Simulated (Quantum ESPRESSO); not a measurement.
# Tuning a hybrid functional on AlAs, part 2 of 3

Aim: the gap of AlAs for a series of mixing parameters, and the slope.

Quantum ESPRESSO 7.5; DFT PBE, scalar-relativistic, plane waves, PseudoDojo norm-conserving pseudopotentials, table sr-pbe-0.4.1-standard (the session's first sound run).

So far, gap on the ground-state mesh (eV): step 2 (ground state) 1.44.

## Step 3: Hybrid run, α = 0.01

A share α of the semilocal exchange (in the screened form, of its short-range part) is replaced by exact exchange; cell, mesh and files are the same in all hybrid runs, which are listed by α.

This step: DFT PBE0-type hybrid, scalar-relativistic, plane waves, PseudoDojo norm-conserving pseudopotentials, table sr-pbe-0.4.1-standard (Quantum ESPRESSO 7.5).

scf.in

```
&CONTROL
  calculation = 'scf'
  prefix      = 'x'
  outdir      = './tmp'
  pseudo_dir  = './pseudo'
  tprnfor     = .false.
  tstress     = .false.
/
&SYSTEM
  ibrav        = 0
  nat          = 2
  ntyp         = 2
  ecutwfc      = 84.0
  input_dft    = 'pbe0'
  occupations  = 'fixed'
  nbnd         = 11
  nqx1         = 4
  nqx2         = 4
  nqx3         = 4
  ecutfock     = 126
  exx_fraction = 0.01
/
&ELECTRONS
  conv_thr         = 1.0d-08
  mixing_beta      = 0.7
  electron_maxstep = 100
/
ATOMIC_SPECIES
 Al     26.9815  Al.upf
 As     74.9216  As.upf
CELL_PARAMETERS angstrom
     0.000000000    2.830400000    2.830400000
     2.830400000    0.000000000    2.830400000
     2.830400000    2.830400000    0.000000000
ATOMIC_POSITIONS crystal
 Al     0.000000000   0.000000000   0.000000000
 As     0.750000000   0.750000000   0.750000000
K_POINTS automatic
 4 4 4 0 0 0
```

Started as:

```bash
$ OMP_NUM_THREADS=1 mpirun -n 4 pw.x -nk 4 -in scf.in > scf.out
```

What it wrote:

```text
[banner, memory and clock lines left out]
Program PWSCF v.7.5

     IMPORTANT: XC functional enforced from input :
     Exchange-correlation= PBE0
                           (   6   4   8   4   0   0   0)
     EXX-fraction              =        0.25
     Any further DFT definition will be discarded
     Please, verify this is what you really want

     EXX fraction changed:   0.01
     Message from routine setup :
     BEWARE: nonlinear core correction is not consistent with hybrid XC
     Message from routine setup:
     using ibrav=0 with symmetry is DISCOURAGED, use correct ibrav instead

     EXX: q-point mesh:     4    4    4
     EXX: setup a grid of 64 q-points centered on each k-point
     (k+q)-points:
   0.0000000   0.0000000   0.0000000         1    1
   0.1767767   0.1767767  -0.1767767         2    1
  -0.3535534  -0.3535534   0.3535534         3    1
  -0.1767767  -0.1767767   0.1767767         2   -1
   0.1767767  -0.1767767   0.1767767         2    4
   0.3535534   0.0000000  -0.0000000         4    1
  -0.1767767  -0.5303301   0.5303301         5    1
   0.0000000  -0.3535534   0.3535534         6    1
  -0.3535534   0.3535534  -0.3535534         3    4
  -0.1767767   0.5303301  -0.5303301         5    4
  -0.7071068  -0.0000000   0.0000000         7    1
   0.1767767  -0.5303301   0.5303301         5   -4
  -0.1767767   0.1767767  -0.1767767         2   -4
  -0.0000000   0.3535534  -0.3535534         6   -1
   0.1767767   0.5303301  -0.5303301         5   -1
  -0.3535534  -0.0000000   0.0000000         4   -1
[...]
0.5303301  -0.5303301   0.1767767         5   -9
   0.7071068  -0.3535534   0.0000000         8   -1
   0.1767767   0.5303301   0.5303301         5    2
  -0.3535534  -0.0000000  -0.3535534         6    6
   0.0000000  -0.0000000  -0.3535534         4   -9
  -0.5303301  -0.5303301   0.1767767         5   12
  -0.3535534  -0.3535534   0.0000000         6  -11
  -0.1767767  -0.1767767  -0.1767767         2    2

     G-vector sticks info

     bravais-lattice index     =            0
     lattice parameter (alat)  =       7.5642  a.u.
     unit-cell volume          =     306.0343 (a.u.)^3
     number of atoms/cell      =            2
     number of atomic types    =            2
     number of electrons       =        18.00
     number of Kohn-Sham states=           11
     kinetic-energy cutoff     =      84.0000  Ry
     charge density cutoff     =     336.0000  Ry
     cutoff for Fock operator  =     126.0000  Ry
     scf convergence threshold =      1.0E-08
     mixing beta               =       0.7000
     number of iterations used =            8  plain     mixing
     Exchange-correlation= PBE0
                           (   6   4   8   4   0   0   0)
     EXX-fraction              =        0.01

     celldm(1)=   7.564177  celldm(2)=   0.000000  celldm(3)=   0.000000
     celldm(4)=   0.000000  celldm(5)=   0.000000  celldm(6)=   0.000000

     crystal axes: (cart. coord. in units of alat)
               a(1) = (   0.000000   0.707107   0.707107 )
               a(2) = (   0.707107   0.000000   0.707107 )
               a(3) = (   0.707107   0.707107   0.000000 )

     reciprocal axes: (cart. coord. in units 2 pi/alat)
               b(1) = ( -0.707107  0.707107  0.707107 )
               b(2) = (  0.707107 -0.707107  0.707107 )
               b(3) = (  0.707107  0.707107 -0.707107 )

     PseudoPot. # 1 for Al read from file:
     ./pseudo/Al.upf
     Pseudo is Norm-conserving + core correction, Zval =  3.0
     Using radial grid of 1876 points,  6 beta functions with:
                l(1) =   0
                l(2) =   0
                l(3) =   1
                l(4) =   1
                l(5) =   2
                l(6) =   2

     PseudoPot. # 2 for As read from file:
     ./pseudo/As.upf
     Pseudo is Norm-conserving + core correction, Zval = 15.0
     Using radial grid of 1358 points,  6 beta functions with:
                l(1) =   0
                l(2) =   0
                l(3) =   1
                l(4) =   1
                l(5) =   2
                l(6) =   2

     atomic species   valence    mass     pseudopotential
     Al                3.00    26.98150     Al( 1.00)
     As               15.00    74.92160     As( 1.00)

     24 Sym. Ops. (no inversion) found

   Cartesian axes

     site n.     atom                  positions (alat units)
         1        Al     tau(   1) = (   0.0000000   0.0000000   0.0000000  )
         2        As     tau(   2) = (   1.0606602   1.0606602   1.0606602  )

     number of k points=     8
                       cart. coord. in units 2pi/alat
        k(    1) = (   0.0000000   0.0000000   0.0000000), wk =   0.0312500
        k(    2) = (   0.1767767   0.1767767  -0.1767767), wk =   0.2500000
        k(    3) = (  -0.3535534  -0.3535534   0.3535534), wk =   0.1250000
        k(    4) = (   0.3535534   0.0000000   0.0000000), wk =   0.1875000
        k(    5) = (  -0.1767767  -0.5303301   0.5303301), wk =   0.7500000
        k(    6) = (   0.0000000  -0.3535534   0.3535534), wk =   0.3750000
        k(    7) = (  -0.7071068   0.0000000   0.0000000), wk =   0.0937500
        k(    8) = (  -0.7071068   0.3535534   0.0000000), wk =   0.1875000

     Dense  grid:    31879 G-vectors     FFT dimensions: (  45,  45,  45)

     EXX: ACE will be initialized later

     Initial potential from superposition of free atoms

     starting charge      17.9973, renormalised to      18.0000
     Starting wfcs are   13 randomized atomic wfcs

     per-process dynamical memory:    24.5 Mb

     Self-consistent Calculation

     iteration #  1     ecut=    84.00 Ry     beta= 0.70
     Davidson diagonalization with overlap
     ethr =  1.00E-02,  avg # of iterations =  3.4

     Threshold (ethr) on eigenvalues was too large:
     Diagonalizing with lowered threshold

     Davidson diagonalization with overlap
     ethr =  3.77E-04,  avg # of iterations =  2.6

     total energy              =    -216.81962430 Ry
     estimated scf accuracy    <       0.06945029 Ry

     iteration #  2     ecut=    84.00 Ry     beta= 0.70
     Davidson diagonalization with overlap
     ethr =  3.86E-04,  avg # of iterations =  2.0

     total energy              =    -216.82992138 Ry
     estimated scf accuracy    <       0.00668982 Ry

     iteration #  3     ecut=    84.00 Ry     beta= 0.70
     Davidson diagonalization with overlap
     ethr =  3.72E-05,  avg # of iterations =  2.1

     total energy              =    -216.83115890 Ry
     estimated scf accuracy    <       0.00035777 Ry

     iteration #  4     ecut=    84.00 Ry     beta= 0.70
[...]
total energy              =    -216.83118776 Ry
     estimated scf accuracy    <       0.00000098 Ry

     iteration #  6     ecut=    84.00 Ry     beta= 0.70
     Davidson diagonalization with overlap
     ethr =  5.43E-09,  avg # of iterations =  2.6

     total energy              =    -216.83118789 Ry
     estimated scf accuracy    <       0.00000012 Ry

     iteration #  7     ecut=    84.00 Ry     beta= 0.70
     Davidson diagonalization with overlap
     ethr =  6.64E-10,  avg # of iterations =  3.5

     total energy              =    -216.83118794 Ry
     estimated scf accuracy    <       0.00000003 Ry

     iteration #  8     ecut=    84.00 Ry     beta= 0.70
     Davidson diagonalization with overlap
     ethr =  1.67E-10,  avg # of iterations =  2.0

     End of self-consistent calculation

          k = 0.0000 0.0000 0.0000 (  3943 PWs)   bands (ev):

   -27.8728 -27.8728 -27.8728 -27.8616 -27.8616  -5.3301   6.5400   6.5400
     6.5400   8.5794  10.8092

          k = 0.1768 0.1768-0.1768 (  3966 PWs)   bands (ev):

   -27.8726 -27.8723 -27.8723 -27.8616 -27.8616  -4.7519   3.1463   6.0587
     6.0587   9.1400  11.4345

          k =-0.3536-0.3536 0.3536 (  3996 PWs)   bands (ev):

   -27.8725 -27.8719 -27.8719 -27.8615 -27.8615  -3.9069   0.9570   5.7117
     5.7117   8.6667  11.2025

          k = 0.3536 0.0000 0.0000 (  3976 PWs)   bands (ev):

   -27.8732 -27.8718 -27.8718 -27.8619 -27.8612  -4.5523   3.3218   5.1916
     5.1916   9.1057  10.3013

          k =-0.1768-0.5303 0.5303 (  3983 PWs)   bands (ev):

   -27.8729 -27.8715 -27.8714 -27.8618 -27.8611  -3.6760   1.4826   3.8030
     4.9187   9.0843  11.7015

          k = 0.0000-0.3536 0.3536 (  3955 PWs)   bands (ev):

   -27.8723 -27.8720 -27.8718 -27.8615 -27.8615  -3.9883   1.9830   3.6617
     5.6374   9.9230  12.4299

          k =-0.7071 0.0000 0.0000 (  3984 PWs)   bands (ev):

   -27.8736 -27.8709 -27.8709 -27.8622 -27.8608  -3.3553   1.0982   4.3588
     4.3588   7.9550   8.8233

          k =-0.7071 0.3536 0.0000 (  3996 PWs)   bands (ev):

   -27.8725 -27.8720 -27.8709 -27.8618 -27.8611  -3.3232   1.4395   3.3551
     3.7051  10.8577  12.1740

     highest occupied, lowest unoccupied level (ev):     6.5400    7.9550

!    total energy              =    -216.83118795 Ry
     estimated scf accuracy    <          9.2E-10 Ry

     convergence has been achieved in   8 iterations

     Using ACE for calculation of exact exchange

     EXX grid:     7391 G-vectors     FFT dimensions: (  27,  27,  27)
     ACE projected onto    11 (nbndproj) and applied to    11 (nbnd) bands

     EXX: now go back to refine exchange calculation

     per-process dynamical memory:   254.6 Mb

     Self-consistent Calculation

     iteration #  1     ecut=    84.00 Ry     beta= 0.70
     Davidson diagonalization with overlap
     ethr =  1.67E-10,  avg # of iterations =  8.5

     total energy              =    -216.54474847 Ry
     estimated scf accuracy    <       0.00001941 Ry

     iteration #  2     ecut=    84.00 Ry     beta= 0.70
     Davidson diagonalization with overlap
     ethr =  1.08E-07,  avg # of iterations =  2.0

     total energy              =    -216.54475126 Ry
     estimated scf accuracy    <       0.00000008 Ry

     iteration #  3     ecut=    84.00 Ry     beta= 0.70
     Davidson diagonalization with overlap
     ethr =  4.56E-10,  avg # of iterations =  4.8

     total energy              =    -216.54475138 Ry
     estimated scf accuracy    <       0.00000006 Ry

     iteration #  4     ecut=    84.00 Ry     beta= 0.70
     Davidson diagonalization with overlap
     ethr =  3.57E-10,  avg # of iterations =  1.9

     End of self-consistent calculation

          k = 0.0000 0.0000 0.0000 (  3943 PWs)   bands (ev):

   -27.9160 -27.9160 -27.9160 -27.9046 -27.9046  -5.4150   6.5040   6.5040
     6.5040   8.6059  10.8427

          k = 0.1768 0.1768-0.1768 (  3966 PWs)   bands (ev):

   -27.9159 -27.9155 -27.9155 -27.9046 -27.9046  -4.8344   3.0998   6.0215
     6.0215   9.1680  11.4694

          k =-0.3536-0.3536 0.3536 (  3996 PWs)   bands (ev):

   -27.9156 -27.9150 -27.9150 -27.9044 -27.9044  -3.9852   0.8985   5.6729
     5.6729   8.6937  11.2359

          k = 0.3536 0.0000 0.0000 (  3976 PWs)   bands (ev):

   -27.9164 -27.9151 -27.9151 -27.9051 -27.9042  -4.6340   3.2769   5.1515
     5.1515   9.1325  10.3300

          k =-0.1768-0.5303 0.5303 (  3983 PWs)   bands (ev):

   -27.9161 -27.9148 -27.9146 -27.9049 -27.9042  -3.7535   1.4276   3.7589
     4.8772   9.1100  11.7337

          k = 0.0000-0.3536 0.3536 (  3955 PWs)   bands (ev):

   -27.9156 -27.9152 -27.9151 -27.9046 -27.9045  -4.0674   1.9307   3.6167
     5.5988   9.9527  12.4680

          k =-0.7071 0.0000 0.0000 (  3984 PWs)   bands (ev):

   -27.9167 -27.9140 -27.9140 -27.9052 -27.9037  -3.4310   1.0412   4.3146
     4.3146   7.9762   8.8497

          k =-0.7071 0.3536 0.0000 (  3996 PWs)   bands (ev):

   -27.9158 -27.9153 -27.9141 -27.9049 -27.9042  -3.3992   1.3850   3.3078
     3.6608  10.8831  12.2109

     highest occupied, lowest unoccupied level (ev):     6.5040    7.9762

!    total energy              =    -216.54475138 Ry
     estimated scf accuracy    <          8.2E-09 Ry

     convergence has been achieved in   4 iterations

     Using ACE for calculation of exact exchange
     ACE projected onto    11 (nbndproj) and applied to    11 (nbnd) bands

     total energy              =    -216.54475151 Ry
     Harris-Foulkes estimate   =    -216.54475152 Ry
     est. exchange err (dexx)  =       0.00000014 Ry
     - averaged Fock potential =       0.36724275 Ry
     + Fock energy (ACE)       =      -0.18361582 Ry

     EXX: now go back to refine exchange calculation

     per-process dynamical memory:   251.5 Mb

     Self-consistent Calculation

     iteration #  1     ecut=    84.00 Ry     beta= 0.70
     Davidson diagonalization with overlap
     ethr =  3.57E-10,  avg # of iterations =  2.0

     End of self-consistent calculation

          k = 0.0000 0.0000 0.0000 (  3943 PWs)   bands (ev):

   -27.9165 -27.9165 -27.9165 -27.9052 -27.9052  -5.4153   6.5037   6.5037
     6.5037   8.6059  10.8428

          k = 0.1768 0.1768-0.1768 (  3966 PWs)   bands (ev):

   -27.9165 -27.9161 -27.9161 -27.9052 -27.9052  -4.8347   3.0997   6.0212
     6.0212   9.1681  11.4695

          k =-0.3536-0.3536 0.3536 (  3996 PWs)   bands (ev):

   -27.9161 -27.9156 -27.9156 -27.9049 -27.9049  -3.9855   0.8985   5.6726
     5.6726   8.6938  11.2360

          k = 0.3536 0.0000 0.0000 (  3976 PWs)   bands (ev):

   -27.9170 -27.9157 -27.9157 -27.9056 -27.9048  -4.6343   3.2768   5.1513
     5.1513   9.1326  10.3300

          k =-0.1768-0.5303 0.5303 (  3983 PWs)   bands (ev):

   -27.9166 -27.9153 -27.9151 -27.9054 -27.9047  -3.7539   1.4276   3.7588
     4.8770   9.1101  11.7336

          k = 0.0000-0.3536 0.3536 (  3955 PWs)   bands (ev):

   -27.9161 -27.9157 -27.9156 -27.9051 -27.9051  -4.0677   1.9307   3.6166
     5.5986   9.9527  12.4680

          k =-0.7071 0.0000 0.0000 (  3984 PWs)   bands (ev):

   -27.9173 -27.9145 -27.9145 -27.9057 -27.9042  -3.4315   1.0413   4.3144
     4.3144   7.9763   8.8497

          k =-0.7071 0.3536 0.0000 (  3996 PWs)   bands (ev):

   -27.9163 -27.9158 -27.9146 -27.9054 -27.9048  -3.3996   1.3851   3.3076
     3.6607  10.8830  12.2108

     highest occupied, lowest unoccupied level (ev):     6.5037    7.9763

!    total energy              =    -216.54475152 Ry
     estimated scf accuracy    <          8.8E-09 Ry

     convergence has been achieved in   1 iterations

     Using ACE for calculation of exact exchange
     ACE projected onto    11 (nbndproj) and applied to    11 (nbnd) bands

!!   total energy              =    -216.54475152 Ry
     Harris-Foulkes estimate   =    -216.54475152 Ry
     est. exchange err (dexx)  =          9.2E-11 Ry
     - averaged Fock potential =       0.36723263 Ry
     + Fock energy (ACE)       =      -0.18361680 Ry

     EXX self-consistency reached

     XML data file, charge density, pseudopotentials, collected wavefunctions
```

Wall time 32 s (4 MPI ranks of Arm Neoverse V2, shared host); peak memory 0.29 GiB; 2.1 min of CPU time.

Numbers from this step:

- free energy: -2946.2414 eV
- energy per atom: -1473.1207 eV
- gap on the mesh of this run: 1.473 eV

At α = 0.01 the gap is 1.473 eV.

## Step 4: Hybrid run, α = 0.05

The geometry of step 3 again, with the exact exchange changed.

scf.in: that of step 3 with these lines changed.

```diff
@@ -20,3 +20,3 @@
   ecutfock     = 126
-  exx_fraction = 0.01
+  exx_fraction = 0.05
 /
```

What it wrote:

```text
[banner, memory and clock lines left out]
Program PWSCF v.7.5

     IMPORTANT: XC functional enforced from input :
     Exchange-correlation= PBE0
                           (   6   4   8   4   0   0   0)
     EXX-fraction              =        0.25
     Any further DFT definition will be discarded
     Please, verify this is what you really want

     EXX fraction changed:   0.05
     Message from routine setup :
     BEWARE: nonlinear core correction is not consistent with hybrid XC
[...]
convergence has been achieved in   1 iterations

     Using ACE for calculation of exact exchange
     ACE projected onto    11 (nbndproj) and applied to    11 (nbnd) bands
     BEWARE: negative dexx:  -0.346E-08

!!   total energy              =    -215.39959707 Ry
     Harris-Foulkes estimate   =    -215.39959707 Ry
     est. exchange err (dexx)  =          3.5E-09 Ry
     - averaged Fock potential =       1.83573002 Ry
     + Fock energy (ACE)       =      -0.91786581 Ry

     EXX self-consistency reached

     XML data file, charge density, pseudopotentials, collected wavefunctions
```

Wall time 42 s (4 MPI ranks); peak memory 0.29 GiB.

At α = 0.05 the gap is 1.704 eV, +231 meV from α = 0.01.

## Step 5: Hybrid run, α = 0.1

The geometry of step 4 again, with the exact exchange changed.

scf.in: that of step 4 with these lines changed.

```diff
@@ -20,3 +20,3 @@
   ecutfock     = 126
-  exx_fraction = 0.05
+  exx_fraction = 0.1
 /
```

What it wrote:

```text
[banner, memory and clock lines left out]
Program PWSCF v.7.5

     IMPORTANT: XC functional enforced from input :
     Exchange-correlation= PBE0
                           (   6   4   8   4   0   0   0)
     EXX-fraction              =        0.25
     Any further DFT definition will be discarded
     Please, verify this is what you really want

     EXX fraction changed:   0.10
     Message from routine setup :
     BEWARE: nonlinear core correction is not consistent with hybrid XC
[...]
convergence has been achieved in   1 iterations

     Using ACE for calculation of exact exchange
     ACE projected onto    11 (nbndproj) and applied to    11 (nbnd) bands
     BEWARE: negative dexx:  -0.588E-08

!!   total energy              =    -213.96948736 Ry
     Harris-Foulkes estimate   =    -213.96948736 Ry
     est. exchange err (dexx)  =          5.9E-09 Ry
     - averaged Fock potential =       3.67038520 Ry
     + Fock energy (ACE)       =      -1.83519642 Ry

     EXX self-consistency reached

     XML data file, charge density, pseudopotentials, collected wavefunctions
```

The job ended after 51 s (4 MPI ranks; peak memory 0.29 GiB; 3.4 min of CPU time).

At α = 0.1 the gap is 1.998 eV, +294 meV from α = 0.05.

## Step 6: Hybrid run, α = 0.15

Against step 5, at the same geometry, the exact exchange changes.

scf.in: that of step 5 with these lines changed.

```diff
@@ -20,3 +20,3 @@
   ecutfock     = 126
-  exx_fraction = 0.1
+  exx_fraction = 0.15
 /
```

What it wrote:

```text
[banner, memory and clock lines left out]
Program PWSCF v.7.5

     IMPORTANT: XC functional enforced from input :
     Exchange-correlation= PBE0
                           (   6   4   8   4   0   0   0)
     EXX-fraction              =        0.25
     Any further DFT definition will be discarded
     Please, verify this is what you really want

     EXX fraction changed:   0.15
     Message from routine setup :
     BEWARE: nonlinear core correction is not consistent with hybrid XC
[...]
convergence has been achieved in   1 iterations

     Using ACE for calculation of exact exchange
     ACE projected onto    11 (nbndproj) and applied to    11 (nbnd) bands
     BEWARE: negative dexx:  -0.790E-08

!!   total energy              =    -212.54086419 Ry
     Harris-Foulkes estimate   =    -212.54086419 Ry
     est. exchange err (dexx)  =          7.9E-09 Ry
     - averaged Fock potential =       5.50398532 Ry
     + Fock energy (ACE)       =      -2.75198805 Ry

     EXX self-consistency reached

     XML data file, charge density, pseudopotentials, collected wavefunctions
```

Wall time 61 s (4 MPI ranks); peak memory 0.29 GiB.

At α = 0.15 the gap is 2.296 eV, +299 meV from α = 0.1.

(Part 2 of 3 ends here.)

[Launcher and loader lines and one remark on files are left out of these logs.]

[Logs are printed without paths, hosts, clocks, repeated set-up lines and the standing remarks that a program may print on its own settings, such as how far it seeks lower states.]

[Hosts, paths, dates, database ids (printed as entryN), source tags and the programs' standing remarks are cut or masked in the printed files.]
